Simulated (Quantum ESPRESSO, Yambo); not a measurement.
# SnS2 (P-3m1): Bethe-Salpeter spectra with Yambo, part 2 of 3

Aim: follow the lowest exciton of SnS2 (P-3m1) as the mesh is refined.

Quantum ESPRESSO 7.5 and Yambo 5.3.0; PBE and many-body steps on it, plane waves. Known limits of the many-body steps: not at the basis limit; no spin-orbit coupling in some runs; coarse k mesh; bindings not settled in the k mesh.

So far. Step 4 (Screening and self-energy, 3×3×2 mesh, 117 bands …): The gap on the mesh goes from 1.87 eV to 2.76 eV, a correction of +0.89 eV. Step 5 (Empty states on the mesh, 3×3×2 mesh, 64 bands): On this mesh the gap is 1.866 eV.

**7. Excitons**

Light makes an electron and a hole together. The Bethe-Salpeter equation adds their screened attraction and their exchange, in a window of bands around the gap.

This step: Bethe-Salpeter equation on PBE with a scissors shift with spin-orbit coupling, plane waves, norm-conserving pseudopotentials.

Contents of bse3.in:

```
optics
bss
bse
em1s
dipoles
rim_cut
RandQpts= 1000000
RandGvec= 1 RL
Chimod= "HARTREE"
BSKmod= "SEX"
BSEmod= "resonant"
BSSmod= "d"
BSENGexx= 20 Ry
BSENGBlk= 4 Ry
% BSEQptR
 1 | 1 |
%
% BSEBands
 25 | 36 |
%
% BEnRange
 0 | 5 | eV
%
% BDmRange
 0.1 | 0.1 | eV
%
BEnSteps= 101
% BLongDir
 1 | 0 | 0 |
%
% BndsRnXs
 9 | 64 |
%
NGsBlkXs= 4 Ry
% LongDrXs
 1 | 1 | 1 |
%
% KfnQP_E
 0.911 | 1.0 | 1.0 |
%
WRbsWF
FFTGvecs= 38 Ry
```

The run is started by

```sh
$ OMP_NUM_THREADS=2 mpirun -n 4 yambo -F bse3.in -J bse3 -C bse3 > bse3.log
```

The program printed:

```text
 Yambo, version 5.3.0

 [02] CORE Variables Setup
 =========================

  [... cell, symmetries and grids as in the set-up ...]

  [02.05] Energies & Occupations
  ==============================

  [X] === General ===
  [X] Electronic Temperature                        :  0.000000  0.000000 [eV K]
  [X] Bosonic    Temperature                        :  0.000000  0.000000 [eV K]
  [X] Finite Temperature mode                       : no
  [X] El. density                                   :  0.50124E+24 [cm-3]
  [X] Fermi Level                                   :  7.454672 [eV]

  [X] === Gaps and Widths ===
  [X] Conduction Band Min                           :  1.865850 [eV]
  [X] Valence Band Max                              :  0.000000 [eV]
  [X] Filled Bands                                  :   34
  [X] Empty Bands                                   :   35   64
  [X] Direct Gap                                    :  1.918318 [eV]
  [X] Direct Gap localized at k                     :  1
  [X] Indirect Gap                                  :  1.865850 [eV]
  [X] Indirect Gap between kpts                     :   1   4
  [X] Last valence band width                       :  1.434278 [eV]
  [X] 1st conduction band width                     :  1.261106 [eV]

 [03] Transferred momenta grid and indexing
 ==========================================

 [BZ sampling] Q-grid is User defined and/or read from the database

 IBZ Q-points                                      :   6
 BZ  Q-points                                      :  18

 K/Q-points units:
 rlu = crystal or reduced units; cc = cartesian coordinates; iku = interal k-units

 Q [1]          [rlu]:  0.000000  0.000000  0.000000
 Q [2]          [rlu]:  0.000000  0.000000 -0.500000
 Q [3]          [rlu]:  0.71465E-16  0.33333       0.0000
 Q [4]          [rlu]:  0.71465E-16  0.33333     -0.50000
 Q [5]          [rlu]:  0.333333  0.333333  0.000000
 Q [6]          [rlu]:  0.333333  0.333333 -0.500000

  [03.01] X + BSE indexes
  =======================

   [03.01.01] Sigma indexes
   ========================

 [04] Coloumb potential Random Integration (RIM)
 ===============================================

  [04.01] RIM initialization
  ==========================

  * Diagonal components only detected *

  8 x (sBL volume)        :  0.240839 [a.u.]
  sBZ random points       :  1000000
  Points outside the sBZ  :   7994252
  RL volume               :  0.541887 [a.u.]
  Integrated volume       :  0.542276 [a.u.]

  [04.02] RIM integrals
  =====================

  Gamma point sphere radius             :  0.112856 [a.u.]
  Points outside the sphere             :   799564
  [Int_sBZ(q=0) 1/q^2]*(Vol_sBZ)^(-1/3) =:  7.694904
                                 should be <:  7.795600

  Summary of Coulomb integrals for non-metallic bands |Q|[au] RIM/Bare

  Q [1] 0.100000E-4 0.987083 * Q [2] 0.282088 0.996025
  Q [3] 0.351043 1.084584 * Q [4] 0.450339 1.046747
  Q [5] 0.608024 1.029769 * Q [6] 0.670274 1.022835

 [05] External/Internal QP corrections
 =====================================

 [QP_apply] Action to be applied: USER defined scissor

  [05.01]  QP corrections report
  ==============================

  [K+QP] === General ===
  [K+QP] Electronic Temperature                     :  0.000000  0.000000 [eV K]
  [K+QP] Bosonic    Temperature                     :  0.000000  0.000000 [eV K]
  [K+QP] Finite Temperature mode                    : no
  [K+QP] El. density                                :  0.50124E+24 [cm-3]
  [K+QP] Fermi Level                                :  0.000000 [eV]

  [K+QP] === Gaps and Widths ===
  [K+QP] Conduction Band Min                        :  2.776850 [eV]
  [K+QP] Valence Band Max                           :  0.000000 [eV]
  [K+QP] Filled Bands                               :   34
  [K+QP] Empty Bands                                :   35   64
  [K+QP] Direct Gap                                 :  2.829318 [eV]
[...]

 [11] Game Over & Game summary
```

4 MPI ranks of Arm Neoverse V2, shared host.

Numbers from this step:

```
transitions in the window                                      : 360
direct gap of the transition levels                            : 2.829 eV
lowest state                                                   : 2.486 eV
first strong exciton (over a fiftieth of the strongest listed) : 2.486 eV
binding of the lowest state below the direct gap               : 0.3435 eV
Coulomb term of one mesh cell                                  : 0.3518 eV
```

The binding is 0.98 times the screened Coulomb term of one mesh cell (0.35 eV), so it is not shown settled.

The lowest state lies at 2.486 eV, 0.344 eV under the direct gap.

Lines within 3 meV are set at the lowest of them, and the highest group, which the list may cut short, is left out. Lines of the exciton spectrum (strongest = 100):

```csv
position (eV),lines merged,"strength, relative"
2.486,3,100
2.558,6,0.2
2.598,1,0.0
2.635,3,0.0
2.657,1,0.0
2.708,2,25
2.796,2,0.0
2.811,2,23
2.839,2,0.0
```

The ε₂ has structure finer than the step of the table below, so its rows give means over 0.2 eV, whole bins alone (the curve runs from 0 to 5 eV). Peaks (eV: height): BSE 3.15: 31.8, 4.35: 48.9; no electron-hole interaction 3.35: 25.4, 4.80: 36.2.

Field along x; broadening 0.1 eV; transition window only. Limits: finite bands, cutoff and mesh; coarse k mesh; exciton not shown settled in the k mesh. The ε₂ by photon energy; means over each step:

```csv
photon energy (eV),BSE,no electron-hole interaction
0.2,0.103,0.0798
0.4,0.117,0.0890
0.6,0.134,0.100
0.8,0.154,0.113
1.0,0.181,0.130
1.2,0.215,0.150
1.4,0.261,0.176
1.6,0.325,0.210
1.8,0.419,0.257
2.0,0.568,0.323
2.2,0.839,0.422
2.4,1.50,0.586
2.6,2.77,0.910
2.8,8.21,1.72
3.0,22.6,3.48
3.2,26.1,13.7
3.4,8.99,23.7
3.6,6.29,13.6
3.8,6.89,5.06
4.0,9.63,3.60
4.2,23.0,6.87
4.4,38.5,9.37
4.6,10.6,17.6
4.8,6.88,29.9
```

**8. Empty states on the mesh, 6×6×4 mesh, 64 bands**

This step: Quantum ESPRESSO 7.5; DFT, PBE with spin-orbit coupling, plane waves, norm-conserving pseudopotentials.

Contents of pw.in:

```
&control
  calculation = 'nscf'
  prefix = 'x'
  outdir = 'o'
  pseudo_dir = 'pseudo'
/
&system
  ibrav = 0
  nat = 3
  ntyp = 2
  ecutwfc = 84.0
  nbnd = 64
  force_symmorphic = .true.
  noncolin = .true.
  lspinorb = .true.
/
&electrons
  conv_thr = 1e-9
  electron_maxstep = 80
  diago_full_acc = .true.
  diago_thr_init = 5e-6
/
ATOMIC_SPECIES
  Sn 118.71 Sn.upf
  S 32.06 S.upf
CELL_PARAMETERS angstrom
  3.6455998776 0.0000000284 0.0000000000
  -1.8227999634 3.1571820918 0.0000000000
  0.0000000000 0.0000000000 5.8934000000
ATOMIC_POSITIONS crystal
  Sn 0.0000000000 0.0000000000 0.0000000000
  S 0.3333333333 0.6666666667 0.2527495428
  S 0.6666666667 0.3333333333 0.7472504572
K_POINTS automatic
  6 6 4 0 0 0
```

The run is started by

```sh
$ OMP_NUM_THREADS=1 mpirun -n 8 pw.x -nk 4 -in pw.in > pw.out
```

The program printed:

```text
[banner, memory and clock lines left out]
Program PWSCF v.7.5 starts

     Atomic positions and unit cell read from directory:
     o/x.save/

     Message from routine setup:
     using ibrav=0 with symmetry is DISCOURAGED, use correct ibrav instead

     bravais-lattice index     =            0
     lattice parameter (alat)  =       6.8892  a.u.
     unit-cell volume          =     457.7530 (a.u.)^3
     number of atoms/cell      =            3
     number of atomic types    =            2
     number of electrons       =        34.00
[...]
k = 0.0000 0.0000 0.1546 (  5918 PWs)   bands (ev):

  -121.3803-121.3803 -82.4342 -82.4342 -74.8732 -74.8732 -74.8674 -74.8674
[...]
k = 0.0000 0.0000-0.3093 (  5936 PWs)   bands (ev):

  -121.3804-121.3804 -82.4342 -82.4342 -74.8732 -74.8732 -74.8674 -74.8674
[...]
17.4033  17.4033  19.6947  19.6947  20.1608  20.1608  20.1760  20.1760
    20.2308  20.2308  20.6879  20.6879  20.7178  20.7178  22.7603  22.7603

          k =-0.0000 0.1925 0.0000 (  5917 PWs)   bands (ev):

     [... further k-points ...]

     highest occupied, lowest unoccupied level (ev):     7.4547    8.8961

     XML data file, pseudopotentials, collected wavefunctions
```

It took 24 s on 8 MPI ranks; peak memory 0.72 GiB; 3 min of CPU time.

This step gave:

```
gap                                                           : 1.441 eV
k of the valence top                                          : 0, 0, 0
k of the conduction bottom                                    : 0, -0.5, 0.25
least direct gap                                              : 1.889 eV
k points computed                                             : 24
lowest point of the top converged band, above the valence top : 14.12 eV
```

On this mesh the gap is 1.441 eV.

**9. Conversion and set-up**

This step: Yambo 5.3.0; conversion and set-up on PBE with spin-orbit coupling, plane waves, norm-conserving pseudopotentials.

The run is started by

```sh
$ (cd o/x.save; p2y > p2y.log; mv SAVE ../..); yambo > setup.log
```

The program printed:

```text
 Yambo, version 5.3.0

 [02] CORE Variables Setup
 =========================

  [02.01] Unit cells
  ==================

  Cell kind             :  HCP
  Atoms in the cell     :  Sn  S
  number of Sn atoms    :  1
  number of S  atoms    :  2

  List of atomic masses
  Mass of Sn    :  118.7100
  Mass of S     :  32.06000

  List of atomic coordinates    : [cc]
  Sn1       :  0.000000  0.000000  0.000000  order 1
  S1       : -0.313360E-7   3.97747      2.81485     order 2
  S2       :  3.444593  1.988737  8.322063  order 3

[...]
Q [ 1]         [rlu]:  0.000000  0.000000  0.000000
 Q [ 2]         [rlu]:  0.000000  0.000000  0.250000
 Q [ 3]         [rlu]:  0.000000  0.000000 -0.500000
[...]
Q [ 8]         [rlu]:  0.71465E-16  0.33333      0.25000
 Q [ 9]         [rlu]:  0.71465E-16  0.33333     -0.50000
 Q [10]         [rlu]: -0.10720E-15 -0.50000       0.0000
     [... 12 further rows ...]
 Q [23]         [rlu]:  0.71465E-16  0.33333     -0.25000
 Q [24]         [rlu]: -0.166667  0.500000 -0.250000

  [03.01] X indexes
  =================

   [03.01.01] Sigma indexes
   ========================

 [06] Game Over & Game summary
```

Hardware: 1 MPI rank.

**10. k mesh (6×6×4)**

This step: Bethe-Salpeter equation on PBE with a scissors shift with spin-orbit coupling, plane waves, norm-conserving pseudopotentials.

bse5.in, as its differences from bse3.in of step 7:

```diff
@@ -18,3 +18,3 @@
 % BSEBands
- 25 | 36 |
+ 29 | 36 |
 %
```

The run is started by

```sh
$ OMP_NUM_THREADS=2 mpirun -n 4 yambo -F bse5.in -J bse5 -C bse5 > bse5.log
```

The program printed:

```text
 Yambo, version 5.3.0

 [02] CORE Variables Setup
 =========================

  [... cell, symmetries and grids as in the set-up ...]

  [02.05] Energies & Occupations
  ==============================

  [X] === General ===
  [X] Electronic Temperature                        :  0.000000  0.000000 [eV K]
  [X] Bosonic    Temperature                        :  0.000000  0.000000 [eV K]
  [X] Finite Temperature mode                       : no
  [X] El. density                                   :  0.50124E+24 [cm-3]
  [X] Fermi Level                                   :  7.454672 [eV]

  [X] === Gaps and Widths ===
  [X] Conduction Band Min                           :  1.441390 [eV]
  [X] Valence Band Max                              :  0.000000 [eV]
  [X] Filled Bands                                  :   34
  [X] Empty Bands                                   :   35   64
  [X] Direct Gap                                    :  1.888532 [eV]
  [X] Direct Gap localized at k                     :  11
  [X] Indirect Gap                                  :  1.441390 [eV]
  [X] Indirect Gap between kpts                     :   1  11
  [X] Last valence band width                       :  1.434278 [eV]
  [X] 1st conduction band width                     :  1.685565 [eV]

 [03] Transferred momenta grid and indexing
 ==========================================

 [BZ sampling] Q-grid is User defined and/or read from the database

 IBZ Q-points                                      :  24
 BZ  Q-points                                      :  144

 K/Q-points units:
 rlu = crystal or reduced units; cc = cartesian coordinates; iku = interal k-units

 Q [ 1]         [rlu]:  0.000000  0.000000  0.000000
 Q [ 2]         [rlu]:  0.000000  0.000000  0.250000
[...]
X matrix size                                    :   73
  X band range                                     :    9   64
  X e/h energy range                               : -1.000000 -1.000000 [eV]
  X Time ordering                                  : T
  X Hxc Kernel                                     : HARTREE
  X Drude frequency                                :  0.000000  0.000000
  X poles                                          :  100.0000 [o/o]
  RL vectors in the sum                            :  1809
  [r,Vnl] included                                 : yes
  Field direction                                  :  0.577350E-5  0.577350E-5  0.577350E-5
  BZ energy Double Grid                            : no
  BZ energy DbGd points                            : 0
  BZ Q point size factor                           : -1.000000
  X Optical Averaged directions                    : none

 [08] Bethe Salpeter Equation driver
 ===================================

  [08.01] Bethe Salpeter Equation @q1
  ===================================

   [08.01.01] Transition pre-analysis @q1
   ======================================

   [08.01.02] Transition Groups build-up @q1
   =========================================

   [BSK] Transition groups (total):   48
   [BSK] Size (resonant):  1728
   [BSK]         (total):  1728
   [BSK] N. of matrices :  1

   [08.01.03] Loading Dipoles @q1
   ==============================

   [08.01.04] Independent Particles properties @q1
   ===============================================

   ==========================================================

   [BSE] Exchange components :   699
   [BSE] Correlation components :    73   439

    [08.01.05.01] Screened interaction header I/O
    =============================================

    [08.01.05.02] Main kernel loop
    ==============================

    [08.01.05.03] Wave-Function Phases
    ==================================

    [BSE] WF phases found       :  51.73611 [o/o]

   [08.01.06] BSE solver(s) @q1
   ============================

   [08.01.07] Diago Solver @q1
   ===========================

 [11] Game Over & Game summary
```

This step gave:

```yaml
transitions_in_the_window: 1728
direct_gap_of_the_transition_levels: 2.800 eV
lowest_state: 2.430 eV
first_strong_exciton_over_a_fiftieth_of_the_strongest_listed: 2.605 eV
binding_of_the_lowest_state_below_the_direct_gap: 0.3696 eV
coulomb_term_of_one_mesh_cell: 0.2479 eV
```

The binding is 1.5 times the screened Coulomb term of one mesh cell (0.25 eV), so it is not shown settled.

The lowest state lies at 2.430 eV, 0.370 eV under the direct gap.

The ε₂ has structure finer than the step of the table below, so its rows give means over 0.2 eV, whole bins alone (the curve runs from 0 to 5 eV). Peaks (eV: height): BSE 4.40: 14.5; no electron-hole interaction 4.70: 10.7.

Field along x; broadening 0.1 eV; transition window only. Limits: finite bands, cutoff and mesh; exciton not shown settled in the k mesh. Table of ε₂ by photon energy; means over each step:

```csv
photon energy (eV),BSE,no electron-hole interaction
0.2,0.0365,0.0298
0.4,0.0410,0.0331
0.6,0.0464,0.0371
0.8,0.0531,0.0418
1.0,0.0616,0.0476
1.2,0.0724,0.0548
1.4,0.0868,0.0641
1.6,0.107,0.0763
1.8,0.137,0.0932
2.0,0.187,0.118
2.2,0.291,0.160
2.4,0.665,0.250
2.6,1.82,0.584
2.8,1.39,1.56
3.0,3.03,1.01
3.2,4.21,1.90
3.4,3.40,3.69
3.6,5.59,3.34
3.8,5.56,4.53
4.0,5.80,4.18
4.2,8.90,4.65
4.4,13.2,4.59
4.6,8.49,8.51
4.8,6.73,9.87
```

The window of bands is narrower than in the first exciton run, so this row is not like for like with it.

(Part 2 of 3 ends here.)

[Paths, hosts, dates, memory and timing lines, banners, echoed tables and standing remarks are left out of the program output.]

[Logs are printed without paths, hosts, clocks, repeated set-up lines and the standing remarks that a program may print on its own settings, such as how far it seeks lower states.]

[Runs of the session that timed out or met a known fault of the program may be left out.]

[Hosts, paths, dates, database ids (printed as entryN), source tags and the programs' standing remarks are cut or masked in the printed files.]
